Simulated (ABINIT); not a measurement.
# A GW run on Bi2Te3 (Tellurobismuthite) in ABINIT, with inputs changed

A base run on Bi2Te3 (Tellurobismuthite), then changed inputs.

Method: PBE and many-body steps on it, plane waves, in ABINIT 10.8.3.

### Step 1. Starting point

The structure is trigonal, space group R-3m (No. 166). Conventional cell: a = 4.386 Å, b = 4.386 Å, c = 30.497 Å, α = 90.00°, β = 90.00°, γ = 120.00°. Bi has 6 Te at 3.07 to 3.25 Å nearest. Nearest to Te lie 6 Bi at 3.25 Å. Te has 3 Bi at 3.07 Å nearest. Farther neighbours and most contacts between anions are not listed.

The cell and positions come from the Crystallography Open Database and are kept as given unless a step says otherwise. Spin-orbit coupling is left out unless a step names it.

### Step 2. Screening, 4×4×4 mesh, 100 bands, screening to 87.1 eV

This step: ABINIT 10.8.3; RPA screening on PBE, plane waves, norm-conserving pseudopotentials.

The RPA dielectric matrix is built and inverted for each q.

run.abi reads:

```
acell 3*1.0 Angstrom
rprim 
  2.193000000000 1.266129140305 10.165666666704
  -2.193000000000 1.266129140305 10.165666666704
  0.000000000000 -2.532258280695 10.165666666693
ntypat 2
znucl 83 52
natom 5
typat 1 1 2 2 2
xred 
  0.400000000000 0.400000000000 0.400000000000
  0.600000000000 0.600000000000 0.600000000000
  0.000000000000 0.000000000000 0.000000000000
  0.209500000000 0.209500000000 0.209500000000
  0.790500000000 0.790500000000 0.790500000000
pp_dirpath "pseudos"
pseudos "Bi.upf, Te.upf"
ecut 34
ngkpt 4 4 4
nshiftk 1
shiftk 0 0 0
kptopt 1
chksymbreak 0
istwfk *1
occopt 1
irdwfk 1
optdriver 3
nband 100
ecuteps 3.2
inclvkb 2
awtr 1
symchi 1
indata_prefix "in"
outdata_prefix "out"
tmpdata_prefix "tmp"
```

Run with:

```bash
$ OMP_NUM_THREADS=1 mpirun -n 4 abinit run.abi > log
```

Log:

```text
.Version 10.8.3 of ABINIT. v10.8.2 released Aug 2026.

 Symmetries : space group R-3 m (#166); Bravais hR (rhombohedral)
[... echo of the input left out ...]
== DATASET  1 ==================================================================
-   mpi_nproc: 4, omp_nthreads: 1 (-1 if OMP is not activated)

--- !DatasetInfo
iteration_state: {dtset: 1, }
dimensions: {natom: 5, nkpt: 13, mband: 100, nsppol: 1, nspinor: 1, nspden: 1, mpw: 10860, }
cutoff_energies: {ecut:  34.0, pawecutdg:  -1.0, }
electrons: {nelect:   7.80000000E+01, charge:   0.00000000E+00, occopt:   1.00000000E+00, tsmear:   1.00000000E-02, }

 SCREENING: Calculation of the susceptibility and dielectric matrices

 Based on a program developped by R.W. Godby, V. Olevano, G. Onida, and L. Reining.
 Incorporated in ABINIT by V. Olevano, G.-M. Rignanese, and M. Torrent.
.Using double precision arithmetic ; gwpc =  8

[... cell and pseudopotentials left out ...]
--------------------------------------------------------------------------------

 ==== K-mesh for the wavefunctions ====
 Number of points in the irreducible wedge :    13
[... list of points left out ...]
 Together with 12 symmetry operations and time-reversal symmetry
 yields    64 points in the full Brillouin Zone.

 ==== Q-mesh for the screening function ====
 Number of points in the irreducible wedge :    13
[... list of points left out ...]
 Together with 12 symmetry operations and time-reversal symmetry
 yields    64 points in the full Brillouin Zone.

 setmesh: FFT mesh size selected  =    72x   72x   72
          total number of points  =       373248

 vcoul_init : cutoff-mode = AUXILIARY_FUNCTION
 q-points for optical limit:   1
     1)      0.000010    0.000020    0.000030

- screening: taking advantage of time-reversal symmetry
- Maximum band index for partially occupied states nbvw = 39
- Remaining bands to be divided among processors   nbcw = 61
- Number of bands treated by each node ~15

 Number of electrons calculated from density =   78.0000; Expected =   78.0000
 average of density, n =  0.068249
 r_s =    1.5180
 omega_plasma =   25.2001 [eV]

 calculating chi0 at frequencies [eV] :
  1    0.000000E+00    0.000000E+00
  2    0.000000E+00    2.520013E+01

--------------------------------------------------------------------------------
  q-point number  1        q = ( 0.000000, 0.000000, 0.000000) [r.l.u.]
--------------------------------------------------------------------------------
[... chi0 elements left out ...]
 For q-point:  0.000010 0.000020 0.000030
  dielectric constant =  48.8315
  dielectric constant without local fields =  54.3329

  Average fulfillment of the sum rule on Im[epsilon] for q-point    1 :     44.94  [%]
[... wings left out ...]
  q-point number  2        q = ( 0.250000, 0.000000, 0.000000) [r.l.u.]
--------------------------------------------------------------------------------
[... chi0 elements left out ...]
  Average fulfillment of the sum rule on Im[epsilon] for q-point    2 :     49.28  [%]

 [... 11 further q-points ...]
```

It took 23 min on 4 MPI ranks of Arm Neoverse V2, shared host; peak memory 17 GiB; 1.5 h of CPU time.

Numbers from this step:

- ε∞ with local fields, on this mesh, along the program's q direction: 48.83
- the same without local fields: 54.33
- plasma frequency: 25.20 eV
- plane waves in the screening matrix: 315

Local fields lower ε∞ by 10 %.

### Step 3. Base

The self-energy is evaluated for the states that the input lists, and the levels follow from it, in one-shot runs by the linearised quasiparticle equation.

This step: G0W0 on PBE, plane waves, norm-conserving pseudopotentials.

run.abi: that of step 2 with these lines changed.

```diff
@@ -26,8 +26,15 @@
 irdwfk 1
-optdriver 3
+optdriver 4
 nband 100
+gwcalctyp 0
+ecutsigx 34
+symsigma 1
+nkptgw 1
+kptgw 
+  0.0000000000 0.0000000000 0.0000000000
+bdgw 
+  37 42
 ecuteps 3.2
-inclvkb 2
-awtr 1
-symchi 1
+irdscr 1
+ppmodel 1
 indata_prefix "in"
```

Log:

```text
.Version 10.8.3 of ABINIT. v10.8.2 released Aug 2026.

 Symmetries : space group R-3 m (#166); Bravais hR (rhombohedral)
[... echo of the input left out ...]
== DATASET  1 ==================================================================
-   mpi_nproc: 4, omp_nthreads: 1 (-1 if OMP is not activated)

--- !DatasetInfo
iteration_state: {dtset: 1, }
dimensions: {natom: 5, nkpt: 13, mband: 100, nsppol: 1, nspinor: 1, nspden: 1, mpw: 10860, }
cutoff_energies: {ecut:  34.0, pawecutdg:  -1.0, }
electrons: {nelect:   7.80000000E+01, charge:   0.00000000E+00, occopt:   1.00000000E+00, tsmear:   1.00000000E-02, }

 SIGMA: Calculation of the GW corrections

 Based on a program developped by R.W. Godby, V. Olevano, G. Onida, and L. Reining.
 Incorporated in ABINIT by V. Olevano, G.-M. Rignanese, and M. Torrent.
.Using double precision arithmetic ; gwpc =  8

[... cell and pseudopotentials left out ...]
--------------------------------------------------------------------------------

 ==== K-mesh for the wavefunctions ====
 Number of points in the irreducible wedge :    13
[... list of points left out ...]
 Together with 12 symmetry operations and time-reversal symmetry
 yields    64 points in the full Brillouin Zone.

 ==== Q-mesh for screening function ====
 Number of points in the irreducible wedge :    13
[... list of points left out ...]
 Together with 12 symmetry operations and time-reversal symmetry
 yields    64 points in the full Brillouin Zone.

 vcoul_init : cutoff-mode = AUXILIARY_FUNCTION
 q-points for optical limit:   1
     1)      0.000010    0.000020    0.000030
 setmesh: FFT mesh size selected  =   108x  108x  108
          total number of points  =      1259712

 Number of electrons calculated from density =   78.0000; Expected =   78.0000
 average of density, n =  0.068249
 r_s =    1.5180
 omega_plasma =   25.2001 [eV]

 === KS Band Gaps ===
  >>>> For spin  1
   Minimum direct gap =   0.2901 [eV], located at k-point      :   0.0000  0.0000  0.0000
   Fundamental gap    =   0.2901 [eV], Top of valence bands at :   0.0000  0.0000  0.0000
                                       Bottom of conduction at :   0.0000  0.0000  0.0000
 SIGMA fundamental parameters:
 PLASMON POLE MODEL  1
 number of plane-waves for SigmaX                10779
 number of plane-waves for SigmaC and W            315
 number of plane-waves for wavefunctions         10779
 number of bands                                   100
 number of independent spin polarizations            1
 number of spinorial components                      1
 number of k-points in IBZ                          13
 number of q-points in IBZ                          13
 number of symmetry operations                      12
 number of k-points in BZ                           64
 number of q-points in BZ                           64
 number of frequencies for dSigma/dE                 9
 frequency step for dSigma/dE [eV]                0.25
 number of omega for Sigma on real axis              0
 max omega for Sigma on real axis  [eV]           0.00
 zcut for avoiding poles [eV]                     0.10

 EPSILON^-1 parameters (SCR file):
 dimension of the eps^-1 matrix on file            315
 dimension of the eps^-1 matrix used               315
 number of plane-waves for wavefunctions         10779
 number of bands                                   100
 number of q-points in IBZ                          13
 number of frequencies                               2
 number of real frequencies                          1
 number of imag frequencies                          1

 matrix elements of self-energy operator (all in [eV])

 Perturbative Calculation

--- !SelfEnergy_ee
iteration_state: {dtset: 1, }
kpoint     : [   0.000,    0.000,    0.000, ]
spin       : 1
KS_gap     :    0.290
QP_gap     :    0.470
Delta_QP_KS:    0.180
data: !SigmaeeData |
     Band     E0 <VxcDFT>   SigX SigC(E0)      Z dSigC/dE  Sig(E)    E-E0       E
       37   4.004 -11.924 -14.502   2.113   0.775  -0.290 -12.285  -0.361   3.643
       38   4.004 -11.924 -14.502   2.113   0.775  -0.290 -12.285  -0.361   3.643
       39   4.874 -12.129 -13.645   1.179   0.781  -0.280 -12.392  -0.263   4.611
       40   5.164 -10.899  -8.944  -2.059   0.791  -0.263 -10.981  -0.083   5.081
       41   5.518 -10.968  -8.964  -2.120   0.787  -0.271 -11.059  -0.092   5.426
       42   5.518 -10.968  -8.964  -2.120   0.787  -0.271 -11.059  -0.092   5.426

== END DATASET(S) ==============================================================
================================================================================

 -outvars: echo values of variables after computation  --------
           etotal      0.0000000000E+00
            nband         100
             nkpt          13
          spgroup         166
 [... the other variables as echoed above ...]

 Calculation completed.
```

The job ended after 56 s (4 MPI ranks; peak memory 13 GiB; 3.7 min of CPU time).

Numbers from this step:

```
G0W0 gap on the points computed              : 0.4700 eV
starting gap on the mesh                     : 0.2901 eV
k of the valence top                         : 0, 0, 0
k of the conduction bottom                   : 0, 0, 0
Z at the valence top                         : 0.781
Z at the conduction bottom                   : 0.791
least direct G0W0 gap on the computed points : 0.4700 eV
```

The gap on the mesh goes from 0.29 eV to 0.47 eV, a correction of +0.18 eV.

### Step 4. Scissors in G

run.abi: that of step 3 with these lines changed.

```diff
@@ -39,2 +39,3 @@
 ppmodel 1
+mbpt_sciss 1.0 eV
 indata_prefix "in"
```

Log:

```text
.Version 10.8.3 of ABINIT. v10.8.2 released Aug 2026.

 Symmetries : space group R-3 m (#166); Bravais hR (rhombohedral)
[... echo of the input left out ...]
== DATASET  1 ==================================================================
-   mpi_nproc: 4, omp_nthreads: 1 (-1 if OMP is not activated)

--- !DatasetInfo
iteration_state: {dtset: 1, }
dimensions: {natom: 5, nkpt: 13, mband: 100, nsppol: 1, nspinor: 1, nspden: 1, mpw: 10860, }
cutoff_energies: {ecut:  34.0, pawecutdg:  -1.0, }
electrons: {nelect:   7.80000000E+01, charge:   0.00000000E+00, occopt:   1.00000000E+00, tsmear:   1.00000000E-02, }

 SIGMA: Calculation of the GW corrections

 Based on a program developped by R.W. Godby, V. Olevano, G. Onida, and L. Reining.
 Incorporated in ABINIT by V. Olevano, G.-M. Rignanese, and M. Torrent.
.Using double precision arithmetic ; gwpc =  8

[... cell and pseudopotentials left out ...]
--------------------------------------------------------------------------------

 ==== K-mesh for the wavefunctions ====
 Number of points in the irreducible wedge :    13
[... list of points left out ...]
 Together with 12 symmetry operations and time-reversal symmetry
 yields    64 points in the full Brillouin Zone.

 ==== Q-mesh for screening function ====
 Number of points in the irreducible wedge :    13
[... list of points left out ...]
 Together with 12 symmetry operations and time-reversal symmetry
 yields    64 points in the full Brillouin Zone.

 vcoul_init : cutoff-mode = AUXILIARY_FUNCTION
 q-points for optical limit:   1
     1)      0.000010    0.000020    0.000030
 setmesh: FFT mesh size selected  =   108x  108x  108
          total number of points  =      1259712

 Number of electrons calculated from density =   78.0000; Expected =   78.0000
[...]
number of q-points in BZ                           64
 number of frequencies for dSigma/dE                 9
 frequency step for dSigma/dE [eV]                0.25
 number of omega for Sigma on real axis              0
 max omega for Sigma on real axis  [eV]           0.00
 zcut for avoiding poles [eV]                     0.10
 scissor energy [eV]                              1.00

 EPSILON^-1 parameters (SCR file):
 dimension of the eps^-1 matrix on file            315
 dimension of the eps^-1 matrix used               315
 number of plane-waves for wavefunctions         10779
 number of bands                                   100
 number of q-points in IBZ                          13
 number of frequencies                               2
 number of real frequencies                          1
 number of imag frequencies                          1

 matrix elements of self-energy operator (all in [eV])

 Perturbative Calculation

--- !SelfEnergy_ee
iteration_state: {dtset: 1, }
kpoint     : [   0.000,    0.000,    0.000, ]
spin       : 1
KS_gap     :    0.290
QP_gap     :    0.543
Delta_QP_KS:    0.253
data: !SigmaeeData |
     Band     E0 <VxcDFT>   SigX SigC(E0)      Z dSigC/dE  Sig(E)    E-E0       E
       37   4.004 -11.924 -14.502   2.185   0.779  -0.284 -12.230  -0.306   3.698
       38   4.004 -11.924 -14.502   2.185   0.779  -0.284 -12.230  -0.306   3.698
       39   4.874 -12.129 -13.645   1.274   0.787  -0.271 -12.319  -0.190   4.684
       40   5.164 -10.899  -8.944  -2.133   0.796  -0.257 -10.836   0.063   5.227
       41   5.518 -10.968  -8.964  -2.193   0.791  -0.264 -10.908   0.059   5.577
       42   5.518 -10.968  -8.964  -2.193   0.791  -0.264 -10.908   0.059   5.577

== END DATASET(S) ==============================================================
================================================================================

 -outvars: echo values of variables after computation  --------
           etotal      0.0000000000E+00
            nband         100
             nkpt          13
          spgroup         166
 [... the other variables as echoed above ...]

 Calculation completed.
```

Wall time 53 s (4 MPI ranks); peak memory 13 GiB; 3.5 min of CPU time.

This step gave:

* G0W0 gap on the points computed: 0.5430 eV
* starting gap on the mesh: 0.2901 eV
* k of the valence top: 0, 0, 0
* k of the conduction bottom: 0, 0, 0
* Z at the valence top: 0.787
* Z at the conduction bottom: 0.796
* least direct G0W0 gap on the computed points: 0.5430 eV

### Step 5. Broadening of the poles

run.abi: that of step 4 with these lines changed.

```diff
@@ -39,3 +39,3 @@
 ppmodel 1
-mbpt_sciss 1.0 eV
+zcut 1.0 eV
 indata_prefix "in"
```

Log:

```text
.Version 10.8.3 of ABINIT. v10.8.2 released Aug 2026.

 Symmetries : space group R-3 m (#166); Bravais hR (rhombohedral)
[... echo of the input left out ...]
== DATASET  1 ==================================================================
-   mpi_nproc: 4, omp_nthreads: 1 (-1 if OMP is not activated)

--- !DatasetInfo
iteration_state: {dtset: 1, }
dimensions: {natom: 5, nkpt: 13, mband: 100, nsppol: 1, nspinor: 1, nspden: 1, mpw: 10860, }
cutoff_energies: {ecut:  34.0, pawecutdg:  -1.0, }
[...]
40   5.164 -10.899  -8.944  -2.059   0.791  -0.263 -10.981  -0.083   5.081
       41   5.518 -10.968  -8.964  -2.120   0.787  -0.271 -11.059  -0.092   5.426
       42   5.518 -10.968  -8.964  -2.120   0.787  -0.271 -11.059  -0.092   5.426

== END DATASET(S) ==============================================================
================================================================================

 -outvars: echo values of variables after computation  --------
           etotal      0.0000000000E+00
            nband         100
             nkpt          13
          spgroup         166
 [... the other variables as echoed above ...]

 Calculation completed.
```

Wall time 56 s (4 MPI ranks); peak memory 13 GiB.

Numbers from this step:

```
G0W0 gap on the points computed              : 0.4700 eV
starting gap on the mesh                     : 0.2901 eV
k of the valence top                         : 0, 0, 0
k of the conduction bottom                   : 0, 0, 0
least direct G0W0 gap on the computed points : 0.4700 eV
```

Against G0W0 in ABINIT (4×4×4 mesh, 100 bands, screening to 87.1 eV, Godby-Needs plasmon pole), the gap moves by +0.000 eV.

(Continued in part 2 of 2.)

[Paths, hosts, dates, memory and timing lines, banners, echoed tables and standing remarks are left out of the program output.]

[Logs are printed without paths, hosts, clocks, repeated set-up lines and the standing remarks that a program may print on its own settings, such as how far it seeks lower states.]

[Runs of the session that timed out or met a known fault of the program may be left out.]

[Hosts, paths, dates, database ids (printed as entryN), source tags and the programs' standing remarks are cut or masked in the printed files.]

[G0W0 gaps are taken among the corrected bands and points alone; a level outside them can change the order at an edge.]

[Where the unnamed code stands beside ABINIT at settings called matched, ABINIT's density can come from a denser mesh and the files from another edition; pairs whose starting gaps differed by over 0.03 eV were left out, so agreement reads better than it is.]
